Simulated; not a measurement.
# From HSE06 to G0W0: HfSiO4 (Hafnon), part 2 of 2

Wanted: the gap of HfSiO4 (Hafnon) with a many-body correction, and the time that it takes.

HSE06, then G0W0 on it, plane waves, PAW. Known limits of the many-body steps: finite bands, screening cutoff and k mesh; no spin-orbit coupling in G0W0.

So far. Step 2 (The starting point: HSE06): Over mesh and listed points the gap is 7.273 eV, from k = (0.046, 0.046, -0.046) to k = (0.200, 0.300, 0.200). The least direct gap found is 7.673 eV, at k = (0.167, 0.167, 0.167). On the 4×4×4 mesh alone the same run gives 7.285 eV, so that mesh misses an edge of HSE06: 7.285 − 7.273 = +0.012 eV.

In doubt: masses and optical values from hybrid runs of this build are listed as unsure (step 3), which bears on the screening that GW takes from such a start.

## (3) G0W0 on the 4×4×4 mesh

G0W0 replaces the xc potential by a self-energy built once from the orbitals of the start. Levels are corrected in the window of bands that the input names, at points of the mesh.

This step: G0W0 on HSE06, plane waves, PAW; PAW set soft_1.

The input, input.yaml:

```yaml
crystal:
  lattice:
    - [-3.28625, 3.28625, 2.9816]
    - [3.28625, -3.28625, 2.9816]
    - [3.28625, 3.28625, -2.9816]
  atoms:
    - { symbol: Hf, position: [0.75, 0.25, 0.5] }
    - { symbol: Hf, position: [0.0, 0.0, 0.0] }
    - { symbol: Si, position: [0.25, 0.75, 0.5] }
    - { symbol: Si, position: [0.5, 0.5, 0.0] }
    - { symbol: O, position: [0.1353, 0.3198, 0.8155] }
    - { symbol: O, position: [0.0698, 0.7543, 0.6845] }
    - { symbol: O, position: [0.5043, 0.3198, 0.1845] }
    - { symbol: O, position: [0.0698, 0.3853, 0.3155] }
    - { symbol: O, position: [0.6147, 0.9302, 0.6845] }
    - { symbol: O, position: [0.6802, 0.8647, 0.1845] }
    - { symbol: O, position: [0.2457, 0.9302, 0.3155] }
    - { symbol: O, position: [0.6802, 0.4957, 0.8155] }
kpoints:
  mp_grid: { grid: [4, 4, 4] }
hamiltonian:
  xc: hse06
  pseudopotentials: { kind: paw, paw: { folder: soft_1 } }
scf:
  occupations: { method: fixed }
gw:
  n_empty_bands: 328
  ecut_chi: 108
  qp_bands: [v4, c4]
  qp_kpoints: band_edges
  screening: { model: contour_deformation }
```

Run with:

```bash
$ dft run input.yaml --threads 4 --pin off --max-ram 138240MiB --backend cuda --events-out ev --progress --plain --runs-dir out --devices 1 --max-vram 26GiB
```

Numbers of over 12 decimals in the logs are rounded to 6 here.

The program printed:

```text
GPUs: using 1 of 1 available (devices: 1).
[...]
GPU FFT provider: cuFFT
GPU libraries: cuBLAS 13.8.2, cuFFT 12.4.0, cuSOLVER 12.3.4
Crystal: 12 atoms, lattice volume = 128.798 Å³
Basis set: ecut = 420 eV, 2513 PW (Γ)
Bands: 66, of which v1, the nominal top of the filled ones, is band 54 counted from 1 (53 counted from 0)
Symmetry: 16 space group operations
[...]
k-points: 13 of 64
[...]
GPU buffer pool allocated for 64000 grid points (all kernels)
[...]
SCF iter   1: F=—  HF=-37280.844891 eV  |F-HF|=—  |Δ(HF+E_count)|=         —  Δρ=1.11e-1  dr2=2.35e1  ethr=1.00e-1  ⟨swp⟩=4.5  Hψ=2767  notcnv=0
[...]
SCF iter   6: F=-37273.382338 eV  HF=-37273.382400 eV  |F-HF|=6.15e-5  |Δ(HF+E_count)|=   1.55e-3  Δρ=6.24e-4  dr2=3.72e-4  ethr=7.85e-6  ⟨swp⟩=3.0  Hψ=2219  notcnv=0
SCF 1 stopped early in 6 iterations: F = -37273.382338 eV  dr2 = 3.72e-4
[...]
GPU FFT provider: cuFFT
GPU libraries: cuBLAS 13.8.2, cuFFT 12.4.0, cuSOLVER 12.3.4
[...]
GPU buffer pool allocated for 64000 grid points (all kernels)
[...]
Frozen-core exchange: fock
SCF iter   1: F=—  HF=-37274.585413 eV  |F-HF|=—  |Δ(HF+E_count)|=         —  Δρ=1.00e-2  dr2=1.37e-1  ethr=3.44e-6  ⟨swp⟩=6.9  Hψ=4327  notcnv=0
[...]
SCF iter   6: F=-37274.497878 eV  HF=-37274.497881 eV  |F-HF|=2.90e-6  |Δ(HF+E_count)|=   3.82e-4  Δρ=1.22e-4  dr2=1.13e-5  ethr=3.32e-8  ⟨swp⟩=4.4  Hψ=2864  notcnv=0
SCF 2 stopped early in 6 iterations: F = -37274.497878 eV  dr2 = 1.13e-5
[...]
hybrid outer 1: dexx = +4.723e-2 eV, tail = 2.10e-3 eV
GPU FFT provider: cuFFT
GPU libraries: cuBLAS 13.8.2, cuFFT 12.4.0, cuSOLVER 12.3.4
GPU buffer pool allocated for 64000 grid points (all kernels)
[...]
Frozen-core exchange: fock
SCF iter   1: F=—  HF=-37274.496642 eV  |F-HF|=—  |Δ(HF+E_count)|=         —  Δρ=7.68e-5  dr2=8.95e-6  ethr=9.70e-6  ⟨swp⟩=2.0  Hψ=1898  notcnv=0
[...]
SCF iter   4: F=-37274.496652 eV  HF=-37274.496652 eV  |F-HF|=1.31e-8  |Δ(HF+E_count)|=   5.81e-8  Δρ=4.00e-6  dr2=2.26e-8  ethr=1.81e-10  ⟨swp⟩=3.0  Hψ=2040  notcnv=0
SCF 3 converged in 4 iterations: F = -37274.496652 eV  dr2 = 2.26e-8
[...]
NSCF: frozen V_eff on 13 k-points
Exchange-term sweep: 0 of 13 (spin, k) points
Exchange-term sweep: 1 of 13 (spin, k) points
Exchange-term sweep: 2 of 13 (spin, k) points
Exchange-term sweep: 3 of 13 (spin, k) points
Exchange-term sweep: 4 of 13 (spin, k) points
Exchange-term sweep: 5 of 13 (spin, k) points
Exchange-term sweep: 6 of 13 (spin, k) points
Exchange-term sweep: 7 of 13 (spin, k) points
Exchange-term sweep: 8 of 13 (spin, k) points
Exchange-term sweep: 9 of 13 (spin, k) points
Exchange-term sweep: 10 of 13 (spin, k) points
Exchange-term sweep: 11 of 13 (spin, k) points
Exchange-term sweep: 12 of 13 (spin, k) points
Exchange-term sweep: 13 of 13 (spin, k) points
G₀W₀ screening: q 1/13
[... further progress lines ...]
[...]
Free energy (F): -37274.496651 eV
Frozen-core exchange: fock
[...]
Internal energy: -37274.496651 eV  (E = F + TS)
E sigma→0 (E₀):  -37274.496651 eV
Fermi energy:    8.208209 eV
[...]
--- Band table (eV; the first three rows and the last of 13) ---
  k-point 0: bands = [... 50 lower, 7.6152, 7.6602, 7.6602, 8.2082, 15.9425, 16.1918, 16.2893, 16.3582, ... 2 higher]
  k-point 1: bands = [... 50 lower, 7.3643, 7.5207, 7.6171, 7.9496, 15.7210, 15.7444, 16.2610, 16.3377, ... 2 higher]
  k-point 2: bands = [... 50 lower, 7.2618, 7.2618, 7.5902, 7.5902, 15.4998, 15.4998, 16.6453, 16.6453, ... 2 higher]
  k-point 12: bands = [... 50 lower, 7.0732, 7.0732, 7.3373, 7.3373, 16.3923, 16.3923, 16.7654, 16.7654, ... 2 higher]
  guard bands above this table: 6 of the run's 66 bands. The solve was not asked for them (output.publish_guard_bands: true or output.eigenvalues: true publishes all)
--- G₀W₀: contour deformation, 5 samples at zero and on the imaginary axis and 0 off it, 64 q-points, 328 empty bands' worth ---
  eigenvalues of the whole cell's RPA ε∞ on this k-mesh (on a slab, of 1 + 4πα/V) = 3.0926, 3.0926, 3.2575; static W/v taken at q = 0 is 0.317738
  bands read: the sum over 382 bands ends inside a degenerate multiplet in 2 slots, whose members it reads at an even weight; the widest, k=0: bands 382 to 383 (counted from 1) at 1/2 each
  gw.qp_kpoints: band_edges: 13 of 13 stored k-points solved, in 1 pass; an edge of the gap read off the rows below is read off those points alone
    ik  band        ε_KS         Σx   Σc(E_QP)       V_xc       Z   E_QP_lin       E_QP  E_QP is
     0    51      7.6152   -26.3474     4.3587   -21.7954  0.8087     7.4217     7.4220  root
     0    52      7.6602   -26.9964     4.1399   -22.7268  0.8162     7.5305     7.5306  root
     0    53      7.6602   -26.9964     4.1399   -22.7268  0.8162     7.5305     7.5306  root
     0    54      8.2082   -26.6320     4.3025   -22.2000  0.8108     8.0786     8.0787  root
     0    55     15.9425   -11.4842    -4.6713   -17.0545  0.8428    16.8471    16.8415  root
     0    56     16.1918   -11.7061    -4.4016   -17.0467  0.8418    17.1366    17.1307  root
     0    57     16.2893    -8.7422    -3.8964   -13.3039  0.8640    16.9566    16.9545  root
     0    58     16.3582   -12.2029    -4.4720   -17.6379  0.8475    17.3270    17.3213  root
     1    51      7.3643   -26.0483     4.1522   -21.6980  0.8120     7.1660     7.1663  root
     1    52      7.5207   -26.6866     4.1032   -22.4334  0.8154     7.3706     7.3708  root
     1    53      7.6171   -26.4455     4.2716   -21.9904  0.8109     7.4334     7.4337  root
     1    54      7.9496   -26.3903     4.3001   -21.9254  0.8104     7.7847     7.7849  root
     1    55     15.7210   -11.0783    -4.5479   -16.4952  0.8469    16.5950    16.5901  root
     1    56     15.7444   -10.6841    -4.3217   -15.8607  0.8492    16.6037    16.5993  root
     1    57     16.2610   -11.6956    -4.3527   -16.9793  0.8507    17.1971    17.1919  root
     1    58     16.3377   -11.6899    -4.4496   -17.0689  0.8499    17.2724    17.2671  root
     2    51      7.2618   -26.0379     4.2374   -21.5808  0.8106     7.0417     7.0421  root
     2    52      7.2618   -26.0379     4.2374   -21.5808  0.8106     7.0417     7.0421  root
     2    53      7.5902   -26.2429     4.2732   -21.7688  0.8105     7.3890     7.3893  root
     2    54      7.5902   -26.2429     4.2732   -21.7688  0.8105     7.3890     7.3893  root
     2    55     15.4998   -10.4957    -4.3611   -15.6858  0.8511    16.3330    16.3289  root
     2    56     15.4998   -10.4957    -4.3611   -15.6858  0.8511    16.3330    16.3289  root
     2    57     16.6453   -11.2845    -4.4275   -16.6250  0.8502    17.5634    17.5583  root
     2    58     16.6453   -11.2845    -4.4275   -16.6250  0.8502    17.5634    17.5583  root
     3    51      7.4787   -26.1794     4.2986   -21.6761  0.8095     7.2737     7.2741  root
     3    52      7.6393   -26.5411     4.1113   -22.2773  0.8144     7.4866     7.4867  root
     3    53      7.8776   -26.7210     4.1535   -22.4303  0.8144     7.7402     7.7404  root
     3    54      8.0954   -26.5559     4.2800   -22.1339  0.8111     7.9532     7.9534  root
     3    55     15.8151   -11.3021    -4.5496   -16.7402  0.8457    16.7088    16.7036  root
     3    56     16.0426   -11.5558    -4.3597   -16.8375  0.8443    16.9700    16.9646  root
     3    57     16.3285   -12.0645    -4.3330   -17.3629  0.8491    17.2995    17.2939  root
     3    58     16.6401   -12.5840    -4.4834   -18.0725  0.8430    17.6518    17.6452  root
     4    51      7.2803   -26.3142     4.1406   -21.9854  0.8133     7.0918     7.0921  root
     4    52      7.4658   -26.1004     4.2855   -21.6046  0.8097     7.2552     7.2556  root
     4    53      7.6256   -26.3472     4.1939   -21.9766  0.8124     7.4487     7.4490  root
     4    54      7.7841   -26.3560     4.2717   -21.9068  0.8108     7.6064     7.6066  root
     4    55     15.6251   -10.9086    -4.4330   -16.2019  0.8487    16.4900    16.4854  root
     4    56     15.6851   -11.0832    -4.3056   -16.2672  0.8487    16.5681    16.5634  root
     4    57     16.5666   -12.2182    -4.3314   -17.5360  0.8477    17.5589    17.5530  root
     4    58     16.7740   -12.2773    -4.4650   -17.7306  0.8446    17.7687    17.7624  root
[...]
11    55     15.9221   -11.4136    -4.3568   -16.6764  0.8452    16.8334    16.8282  root
    11    56     15.9221   -11.4136    -4.3568   -16.6764  0.8452    16.8334    16.8282  root
    11    57     16.7744   -11.7456    -4.4985   -17.1940  0.8474    17.7300    17.7243  root
    11    58     16.7744   -11.7456    -4.4985   -17.1940  0.8474    17.7300    17.7243  root
    12    51      7.0732   -26.2652     4.2968   -21.7455  0.8105     6.8500     6.8503  root
    12    52      7.0732   -26.2652     4.2968   -21.7455  0.8105     6.8500     6.8503  root
    12    53      7.3373   -26.8435     4.1375   -22.5382  0.8165     7.1693     7.1695  root
    12    54      7.3373   -26.8435     4.1375   -22.5382  0.8165     7.1693     7.1695  root
    12    55     16.3923   -12.5539    -4.4105   -17.9599  0.8373    17.3947    17.3878  root
    12    56     16.3923   -12.5539    -4.4105   -17.9599  0.8373    17.3947    17.3878  root
    12    57     16.7654   -11.9948    -4.2955   -17.2866  0.8522    17.7673    17.7616  root
    12    58     16.7654   -11.9948    -4.2955   -17.2866  0.8522    17.7673    17.7616  root
```

The job ended after 55 s (1 × NVIDIA H100 80GB HBM3 (shared by 3 runs) with 4 threads of AMD EPYC 7R13 (Zen 3), shared host; peak memory 2.2 GiB).

This step gave:

| Quantity | Value |
| --- | --- |
| bands summed | 382 |
| RPA ε∞ on this mesh (eigenvalues) | 3.093, 3.093, 3.257 |
| plane waves in the screening matrix | 345 |
| q-points in the mesh | 64 |
| G0W0 gap over the corrected points | 8.250 eV |
| k of the valence top | 0, 0, 0 |
| k of the conduction bottom | 0, 0, -0.5 |
| starting gap on the mesh | 7.285 eV |
| Z at the valence top | 0.8108 |
| Z at the conduction bottom | 0.8511 |
| least direct G0W0 gap over the corrected points | 8.741 eV |

Over all 13 irreducible mesh points the G0W0 gap is 8.250 eV, from k = Γ to k = (0.000, 0.000, -0.500). The HSE06 gap of this run on the mesh is 7.285 eV. Other states bound it: the two that bound the G0W0 gap lie 7.292 eV apart in HSE06, so state for state the correction is 8.250 − 7.292 = +0.958 eV, while gap against gap it is 8.250 − 7.285 = +0.965 eV.

Labels follow the order of the start: v1 is the top filled band, c1 the lowest empty one; levels that stay degenerate share a row, the window can cut a multiplet, doubted levels are not marked in this list, bands outside the window were not corrected, and the list may be a part of the corrected levels. Levels before and after the correction, in eV, zero at the valence-band top of each column:

```tsv
	conduction bottom	valence top
HSE06	7.29	0.00
G0W0	8.25	0.00
```

```tsv
	level	occupation	energy (eV)
HSE06	Γ v3-v2	2	-0.548
HSE06	Γ v1	2	0.000
HSE06	Γ c1	0	7.734
HSE06	Γ c2	0	7.984
HSE06	Γ c3	0	8.081
HSE06	(0 0 -0.5) v3	2	-0.946
HSE06	(0 0 -0.5) v2-v1	2	-0.618
HSE06	(0 0 -0.5) c1-c2	0	7.292
HSE06	(0 0 -0.5) c3	0	8.437
G0W0	Γ v3-v2	2	-0.548
G0W0	Γ v1	2	0.000
G0W0	Γ c1	0	8.763
G0W0	Γ c2	0	9.052
G0W0	Γ c3	0	8.876
G0W0	(0 0 -0.5) v3	2	-1.037
G0W0	(0 0 -0.5) v2-v1	2	-0.689
G0W0	(0 0 -0.5) c1-c2	0	8.250
G0W0	(0 0 -0.5) c3	0	9.480
```

The parts of the quasiparticle energy for the two states that bound the G0W0 gap, in eV on the run's own scale (QP = start + Σx + Σc − Vxc, with Σc at the quasiparticle energy):

```tsv
edge	k	band	start	Σx	Σc	Vxc	Z	QP
valence top	Γ	54	8.208	−26.632	4.303	−22.200	0.811	8.079
conduction bottom	(0.000, 0.000, -0.500)	55	15.500	−10.496	−4.361	−15.686	0.851	16.329
```

For a hybrid start, Vxc holds its share of exact exchange.

## (4) Side by side

Each gap is the least one over the points named; times are wall times on shared hosts, not benchmarks. A G0W0 time includes the run's own self-consistent start. Runs with listed points see these and the mesh alone, so an edge that moves elsewhere is missed.

```tsv
level	mesh	files, cutoff	bands summed, screening	points	gap (eV)	valence top	conduction bottom	least direct gap (eV)	time
HSE06	4×4×4	soft_1 PAW, 420 eV	-	mesh and listed points	7.273	(0.046, 0.046, -0.046)	(0.200, 0.300, 0.200)	7.673	31 s
G0W0@HSE06	4×4×4	soft_1 PAW, 420 eV	382, 108 eV	all 13 irreducible mesh points	8.250	Γ	(0.000, 0.000, -0.500)	8.741	55 s
```

## (5) Results

```json
{
 "HSE06 gap over mesh and listed points": "7.273 eV, from k = (0.046, 0.046, -0.046) to k = (0.200, 0.300, 0.200)",
 "G0W0@HSE06 gap over all 13 irreducible mesh points": "8.250 eV, from k = Γ to k = (0.000, 0.000, -0.500)",
 "GW settings": "4×4×4 mesh, 328 empty bands, screening to 108 eV, PAW set soft_1 files",
 "known limits": "finite bands, screening cutoff and k mesh; no spin-orbit coupling in G0W0"
}
```

In words: Over all 13 irreducible mesh points the G0W0 gap is 8.250 eV, from k = Γ to k = (0.000, 0.000, -0.500). The HSE06 gap of this run on the mesh is 7.285 eV. Other states bound it: the two that bound the G0W0 gap lie 7.292 eV apart in HSE06, so state for state the correction is 8.250 − 7.292 = +0.958 eV, while gap against gap it is 8.250 − 7.285 = +0.965 eV. The valence state moves by 8.079 − 8.208 = −0.129 eV and the conduction state by 16.329 − 15.500 = +0.829 eV, on the run's own scale; how far single levels stand from their limit in bands is not shown. Over mesh and listed points, HSE06 puts the valence top at k = (0.046, 0.046, -0.046) and conduction bottom at k = (0.200, 0.300, 0.200), where no G0W0 correction was computed. The G0W0 gap over the whole zone is therefore not known from this run; at its settings it can only be equal to or under the 8.250 eV found, and no correction is carried over from another point. For the start itself the gap is 7.273 eV over mesh and listed points and 7.285 eV on the mesh of the G0W0 run. No second run with other bands and screening cutoff is shown, so the distance to the basis limit is not known. On another start, G0W0@PBE runs of this series (4×4×4 mesh, soft_1 PAW; not shown as steps) give 7.614 eV with 170 bands and 54 eV, 7.472 eV with 382 bands and 108 eV and 7.555 eV with 760 bands and 180 eV. G0W0 on other starts in this series, not shown as steps and not all at these settings: 7.472 eV on PBE (4×4×4, soft_1 PAW, 382 bands, 108 eV) and 8.472 eV on PBE0 (4×4×4, soft_1 PAW, 382 bands, 108 eV). Two runs of this series at another level, not shown as steps, test spin-orbit coupling. PBE+SOC against PBE: 5.447 − 5.453 = −0.006 eV, with the same mesh, set of files (read in its fully relativistic form for the spin-orbit run) and cutoff, and both edges at the same k points. The spin-orbit run sees mesh and listed points alone, so its gap is an upper bound: the coupling can move an edge off these points, and the change over the zone, its sign included where it is small, is not known. What spin-orbit coupling does to the G0W0 levels was not computed, so no sum with the G0W0 gap is formed. The G0W0 runs are scalar-relativistic. No pair of G0W0 runs that differ in the mesh alone is shown (4×4×4 is a supercell whose nearest images lie 22 Å apart), so the error from the mesh is not known here. G0W0 is shown with one set of atomic data (soft_1 PAW), so the error from the files is not known here.

[Paths, hosts, dates, memory and timing lines, banners, echoed tables and standing remarks are left out of the program output.]

[Logs are printed without paths, hosts, clocks, repeated set-up lines and the standing remarks that a program may print on its own settings, such as how far it seeks lower states.]

[Runs of the session that timed out or met a known fault of the program may be left out.]

[Cells called generated may have been cut or substituted from an entry of the Crystallography Open Database or the Materials Project.]

[Hosts, paths, dates, database ids (printed as entryN), source tags and the programs' standing remarks are cut or masked in the printed files.]

[Where an RPA ε∞ is given, it is that of the G0W0 mesh and is not shown converged in it. Names of k-points follow the symmetry that the program found, which can be lower than the space group named. Band edges on a path are those of the sampled points; other points can move an edge, and change direct to indirect where valleys lie close.]

[Hybrid gaps are those of their k-mesh and are not shown converged in it.]
